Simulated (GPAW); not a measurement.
**O K-edge XANES of SrFeO3 (Pm-3m)**

What does one-electron theory with a core hole give for the O K edge of SrFeO3 (Pm-3m)?

Main program and level: GPAW 26.7.0; X-ray absorption from dipole matrix elements to empty bands, plane-wave PAW LDA+U.

### 1. The structure

It takes space group Pm-3m (No. 221, cubic). The conventional cell has a = 3.829 Å, b = 3.829 Å, c = 3.829 Å, α = 90.00°, β = 90.00°, γ = 90.00°. Sr has 12 O at 2.71 Å nearest. Nearest to Fe lie 6 O at 1.91 Å. O has 2 Fe at 1.91 Å and 4 Sr at 2.71 Å nearest. Farther neighbours and most contacts between anions are not listed.

Structure file:

```xyz
10
Lattice="3.8288 3.8288 0.0000 0.0000 3.8288 3.8288 3.8288 0.0000 3.8288" Properties=species:S:1:pos:R:3 pbc="T T T"
Sr    0.0000    0.0000    0.0000
Sr    3.8288    3.8288    3.8288
Fe    1.9144    1.9144    1.9144
Fe    5.7432    5.7432    5.7432
O     1.9144    1.9144    0.0000
O     1.9144    1.9144    3.8288
O     1.9144    0.0000    1.9144
O     1.9144    3.8288    1.9144
O     0.0000    1.9144    1.9144
O     3.8288    1.9144    1.9144
```

### 2. Ground state of the crystal

The ground state comes first: it tells whether the system has a gap, which decides how the excited electron is treated.

scf.py reads:

```python
import numpy as np
from ase import Atoms
from ase.parallel import parprint, paropen
from gpaw import GPAW, PW, FermiDirac, Mixer, MixerDif, setup_paths
from gpaw.test import gen
setup_paths.insert(0, '.')
gen('O', name='nch1s', xcname='LDA', corehole=(1, 0, 0), write_xml=True)
from gpaw.mpi import world
world.barrier()

atoms = Atoms('Sr2Fe2O6',
    cell=[[3.82881379, 3.82881379, 0],
     [0, 3.82881379, 3.82881379],
     [3.82881379, 0, 3.82881379]],
    scaled_positions=[[0, 0, 0],
     [0.5, 0.5, 0.5],
     [0.25, 0.25, 0.25],
     [0.75, 0.75, 0.75],
     [0.5, 0, 0],
     [0, 0.5, 0.5],
     [0, 0, 0.5],
     [0.5, 0.5, 0],
     [0, 0.5, 0],
     [0.5, 0, 0.5]],
    magmoms=[0.0, 0.0, 4.0, -4.0, 0.0, 0.0, 0.0, 0.0, 0.0, 0.0],
    pbc=True)
atoms.calc = calc = GPAW(legacy_gpaw=True, mode=PW(500), xc='LDA', setups={'Fe': ':d,5.3', 4: 'nch1s'},
    kpts={'size': (5, 5, 5), 'gamma': True}, occupations=FermiDirac(0.05),
    charge=0, mixer=MixerDif(0.05, 8, 50), maxiter=150,
    convergence={'density': 0.0001}, txt='scf.txt')
energy = atoms.get_potential_energy() + calc.get_reference_energy()
ef = calc.get_fermi_level()
out = dict(energy=energy, fermi=ef, forces=atoms.get_forces().tolist(), magmoms=atoms.get_magnetic_moments().tolist())
parprint(f'all-electron energy {energy:.4f} eV, Fermi level {ef:.4f} eV')
ev = np.array([[calc.get_eigenvalues(k, s) for k in range(len(calc.get_ibz_k_points()))] for s in range(calc.get_number_of_spins())])
out['homo'], out['lumo'], out['counts'] = ev[ev < ef].max(), ev[ev > ef].min(), sorted(set((ev < ef).sum((0, 2)).tolist()))
out['filled'] = (ev[:, 0] < ef).sum(1).tolist()
import json
with paropen('out.json', 'w') as f:
    json.dump(out, f)
```

Command:

```bash
$ OMP_NUM_THREADS=1 mpirun -n 2 gpaw python scf.py
```

Numbers of over 12 decimals in the logs are rounded to 6 here.

Log:

```text
Input parameters:
  convergence: {density: 0.0001}
  kpts: {gamma: True,
         size: (5, 5, 5)}
  maxiter: 150
  mixer: {backend: pulay,
          beta: 0.05,
          method: difference,
          nmaxold: 8,
          weight: 50}
  mode: {ecut: 500.0,
         name: pw}
  occupations: {fixmagmom: False,
                name: fermi-dirac,
                width: 0.05}
  setups: {4: nch1s,
           Fe: :d,5.3}

Initialize ...

[... PAW data sets ...]

Reference energy: -254076.797278  # eV

Spin-polarized calculation.
Initial magnetic moment: 0.000000

[... convergence settings ...]
Symmetries present (total): 4
  [... symmetry matrices ...]

125 k-points: 5 x 5 x 5 Monkhorst-Pack grid
27 k-points in the irreducible part of the Brillouin zone
       k-points in crystal coordinates                weights
   0:     0.00000000    0.00000000    0.00000000          1/125
   1:     0.00000000    0.20000000   -0.20000000          2/125
   2:     0.00000000    0.20000000    0.00000000          4/125
   3:     0.00000000    0.20000000    0.20000000          2/125
   4:     0.00000000    0.40000000   -0.40000000          2/125
   5:     0.00000000    0.40000000   -0.20000000          4/125
   6:     0.00000000    0.40000000    0.00000000          4/125
   7:     0.00000000    0.40000000    0.20000000          4/125
   8:     0.00000000    0.40000000    0.40000000          2/125
   9:     0.20000000   -0.40000000   -0.40000000          2/125
          ...
  26:     0.40000000    0.40000000    0.40000000          4/125

Wave functions: Plane wave expansion
  Cutoff energy: 500.000 eV
  Number of coefficients (min, max): 2741, 2869
  Pulay-stress correction: 0.000000 eV/Ang^3 (de/decut=0.000000)
  Using FFTW library
  Wavefunction extrapolation:
    Improved wavefunction reuse through dual PAW basis

Occupation numbers: Fermi-Dirac:
  width: 0.0500  # eV

Eigensolver
   Davidson(niter=2)

Densities:
  Coarse grid: 28*28*28 grid
  Fine grid: 56*56*56 grid
  Total Charge: 0.000000

Density mixing:
  Method: difference
  Backend: pulay
  Linear mixing parameter: 0.05
  old densities: 8
  Width of damping distribution: 1.1
  Damping of long wavelength oscillations: 50

[... Hamiltonian set-up ...]
Number of atoms: 10
Number of atomic orbitals: 52
Number of bands in calculation: 48
Number of valence electrons: 72
Bands to converge: occupied

... initialized

Initializing position-dependent things.

Density initialized from atomic densities
Creating initial wave functions:
  48 bands from LCAO basis set

                         Fe

                   Sr
             O

              O
        O    Fe   O
            O
             O
       Sr

Atomic positions and initial magnetic moments

Positions:
   0 Sr     0.000000    0.000000    0.000000    ( 0.0000,  0.0000,  0.0000)
   1 Sr     3.828814    3.828814    3.828814    ( 0.0000,  0.0000,  0.0000)
   2 Fe     1.914407    1.914407    1.914407    ( 0.0000,  0.0000,  4.0000)
   3 Fe     5.743221    5.743221    5.743221    ( 0.0000,  0.0000, -4.0000)
   4 O      1.914407    1.914407    0.000000    ( 0.0000,  0.0000,  0.0000)
   5 O      1.914407    1.914407    3.828814    ( 0.0000,  0.0000,  0.0000)
   6 O      1.914407    0.000000    1.914407    ( 0.0000,  0.0000,  0.0000)
   7 O      1.914407    3.828814    1.914407    ( 0.0000,  0.0000,  0.0000)
   8 O      0.000000    1.914407    1.914407    ( 0.0000,  0.0000,  0.0000)
   9 O      3.828814    1.914407    1.914407    ( 0.0000,  0.0000,  0.0000)

Unit cell:
           periodic     x           y           z      points  spacing
  1. axis:    yes    3.828814    3.828814    0.000000    28     0.1579
  2. axis:    yes    0.000000    3.828814    3.828814    28     0.1579
  3. axis:    yes    3.828814    0.000000    3.828814    28     0.1579

  Lengths:   5.414760   5.414760   5.414760
  Angles:   60.000000  60.000000  60.000000

Effective grid spacing dv^(1/3) = 0.1723

iter:   1   -79.973562                   -0.0000
iter:   2   -77.410382   -0.73  -0.98    +0.0000
iter:   3   -72.682227   -0.58  -1.06    +0.0000
iter:   4   -72.661212   -2.00  -1.41    +0.0000
iter:   5   -80.214383   -0.67  -1.41    -0.0000
iter:   6   -73.740975   -1.14  -1.21    -0.0000
iter:   7   -72.611764   -1.28  -1.64    -0.0000
iter:   8   -72.571190   -2.67  -2.22    -0.0000
iter:   9   -72.525449   -2.56  -2.39    -0.0000
iter:  10   -72.611816   -2.50  -2.62    -0.0000
iter:  11   -72.563440   -3.41  -2.19    -0.0000
iter:  12   -72.524131   -2.72  -2.33    -0.0000
iter:  13   -72.532603   -3.20  -2.65    -0.0000
iter:  14   -72.523789c  -3.69  -2.65    -0.0000
iter:  15   -72.523300c  -4.69  -3.12    -0.0000
iter:  16   -72.523434c  -5.04  -3.59    -0.0000
iter:  17   -72.523569c  -5.63  -3.90    -0.0000
iter:  18   -72.523723c  -5.95  -3.70    -0.0000
iter:  19   -72.523664c  -5.78  -3.57    -0.0000
iter:  20   -72.523571c  -6.15  -3.83    -0.0000
iter:  21   -72.523559c  -6.81  -4.20c   -0.0000
iter:  22   -72.523520c  -6.81  -4.30c   +0.0000
iter:  23   -72.523551c  -6.72  -4.84c   +0.0000
iter:  24   -72.523506c  -6.70  -4.33c   -0.0000
iter:  25   -72.523531c  -7.06  -4.61c   -0.0000
iter:  26   -72.523530c  -7.69c -4.62c   +0.0000

Converged after 26 iterations.

Dipole moment: (-0.000000, -0.000000, -0.000000) |e|*Ang

Total magnetic moment: (0.000000, 0.000000, 0.000000)
Local magnetic moments:
   0 Sr ( 0.000000,  0.000000,  0.000000)
   1 Sr ( 0.000000,  0.000000,  0.000000)
   2 Fe ( 0.000000,  0.000000,  3.834101)
   3 Fe ( 0.000000,  0.000000, -3.834101)
   4 O  ( 0.000000,  0.000000, -0.000000)
   5 O  ( 0.000000,  0.000000, -0.000000)
   6 O  ( 0.000000,  0.000000,  0.000000)
   7 O  ( 0.000000,  0.000000,  0.000000)
   8 O  ( 0.000000,  0.000000,  0.000000)
   9 O  ( 0.000000,  0.000000,  0.000000)

Energy contributions relative to reference atoms: (reference = -254076.797278)

Kinetic:        +70.391499
Potential:      -58.161903
External:        +0.000000
XC:             -84.495721
Entropy (-ST):   -0.061472
Local:           -0.226668
SIC:             +0.000000
--------------------------
Free energy:    -72.554266
Extrapolated:   -72.523530

Spin contamination: 4.039589 electrons
Showing only first 2 kpts
                      Up                     Down
 Kpt  Band  Eigenvalues  Occupancy  Eigenvalues  Occupancy
  0    34      6.33738    0.05733      6.33738    0.05733
  0    35      6.33740    0.05731      6.33740    0.05731
  0    36      6.33740    0.05731      6.33740    0.05731
  0    37      9.32176    0.00000      9.32176    0.00000

  1    34      5.71848    0.99993      5.71848    0.99993
  1    35      6.00744    0.97810      6.00744    0.97810
  1    36      6.66778    0.00008      6.66778    0.00008
  1    37      9.41177    0.00000      9.41177    0.00000

Fermi level: 6.19739

No gap
No difference between direct/indirect transitions

Forces in eV/Ang:
  0 Sr    0.00000    0.00000    0.00000
  1 Sr   -0.00000   -0.00000   -0.00000
  2 Fe    0.00000    0.00000   -0.00000
  3 Fe    0.00000    0.00000   -0.00000
  4 O     0.00000    0.00000    0.00000
  5 O     0.00000    0.00000   -0.00000
  6 O    -0.00000   -0.00000   -0.00000
  7 O     0.00000    0.00000   -0.00000
  8 O    -0.00000   -0.00000   -0.00000
  9 O     0.00000    0.00000   -0.00000
Scalar-relativistic atomic LDA calculation for O (Oxygen, Z=8)
Core hole in 1s state (1s occupation: 2.0)
300 radial gridpoints.
|------------------------------------------------|
|------------------------------------------------|
[... the atom generator's iteration count ...]

Energy contributions:
-------------------------
Kinetic:      +74.266897
XC:            -7.772280
Potential:   -141.018865
-------------------------
Total:        -74.524248

state      eigenvalue         ekin         rmax
-----------------------------------------------
1s^2.0 :   -18.772897    28.821965        0.130
2s^2.0 :    -0.872866     3.204810        0.874
2p^4.0 :    -0.337925     2.553337        0.813
-----------------------------------------------
(units: Bohr and Hartree)

Generating PAW setup
Kinetic energy of the core from tauc = 57.689706
Cutoffs:
rc(s)=1.300
rc(p)=1.130
rc(d)=1.170
rc(vbar)=1.300
rc(comp)=1.260
rc(nct)=1.300

Kinetic energy of the core states: 57.643930
Charge: 0.0
Core electrons: 2.0
Valence electrons: 6.0
Pseudo-core charge: 0.000776
Shape function alpha=6.299
Pseudo-electron charge 5.666261
state    eigenvalue         norm
--------------------------------
2s(2) :    -0.872866     1.079797
*s    :     0.127134
2p(4) :    -0.337925     0.876472
*p    :     0.662075
*d    :     0.000000
--------------------------------

Diagonalizing with gridspacing h=0.050

state   all-electron     PAW
-------------------------------
2s:      -0.872866    -0.873954
2p:      -0.337925    -0.341740
*d:                    0.050276
*f:                    0.077289
-------------------------------
all-electron energy -254149.3208 eV, Fermi level 6.1974 eV
```

It took 4.7 min on 2 MPI ranks of Arm Neoverse N1, shared host; peak memory 0.38 GiB.

The mesh shows no gap, so the system is treated as a metal and the core electron is put at the Fermi level (neutral cell).

Site moments (μB): 0.00, 0.00, 3.83, -3.83, 0.00, 0.00, 0.00, 0.00, 0.00, 0.00.

### 3. Reference energy of the cell

The photon energy needs a difference of total energies, so the cell and mesh of the coming hole run are first run without a hole.

Edit scf.py of step 2 so:

```diff
@@ -27,3 +27,3 @@
 atoms.calc = calc = GPAW(legacy_gpaw=True, mode=PW(500), xc='LDA', setups={'Fe': ':d,5.3', 4: 'nch1s'},
-    kpts={'size': (5, 5, 5), 'gamma': True}, occupations=FermiDirac(0.05),
+    kpts={'size': (5, 5, 5), 'gamma': True}, occupations=FermiDirac(0.1),
     charge=0, mixer=MixerDif(0.05, 8, 50), maxiter=150,
```

Log:

```text
Input parameters:
  convergence: {density: 0.0001}
  kpts: {gamma: True,
         size: (5, 5, 5)}
  maxiter: 150
  mixer: {backend: pulay,
          beta: 0.05,
          method: difference,
          nmaxold: 8,
          weight: 50}
  mode: {ecut: 500.0,
         name: pw}
  occupations: {fixmagmom: False,
                name: fermi-dirac,
                width: 0.1}
  setups: {4: nch1s,
           Fe: :d,5.3}

[...]
2s(2) :    -0.872866     1.079797
*s    :     0.127134
2p(4) :    -0.337925     0.876472
*p    :     0.662075
*d    :     0.000000
--------------------------------

Diagonalizing with gridspacing h=0.050

state   all-electron     PAW
-------------------------------
2s:      -0.872866    -0.873954
2p:      -0.337925    -0.341740
*d:                    0.050276
*f:                    0.077289
-------------------------------
all-electron energy -254149.3336 eV, Fermi level 6.2213 eV
[key lines of the parts left out:]
Converged after 27 iterations.
Dipole moment: (0.000000, 0.000000, 0.000000) |e|*Ang
Free energy:    -72.636793
Fermi level: 6.22129
```

Run time: 4.9 min. Hardware: 2 MPI ranks; peak memory 0.38 GiB.

Reference energy: -254149.334 eV with the cores included.

[end of part 1 of 2]

[Banner, clock and machine lines of the logs are left out without a mark of their own.]

[Logs are printed without paths, hosts, clocks, repeated set-up lines and the standing remarks that a program may print on its own settings, such as how far it seeks lower states.]

[Hosts, paths, dates, database ids (printed as entryN), source tags and the programs' standing remarks are cut or masked in the printed files.]

[Lists of maxima count a maximum above −3 eV only where it reaches 4 % of the highest in the window and stands out from its surroundings by 2 % of it (1.5 % where it reaches 55 %); shoulders and weaker maxima are passed over, and of the rest the first, up to two pre-edge ones and the few strongest are named.]
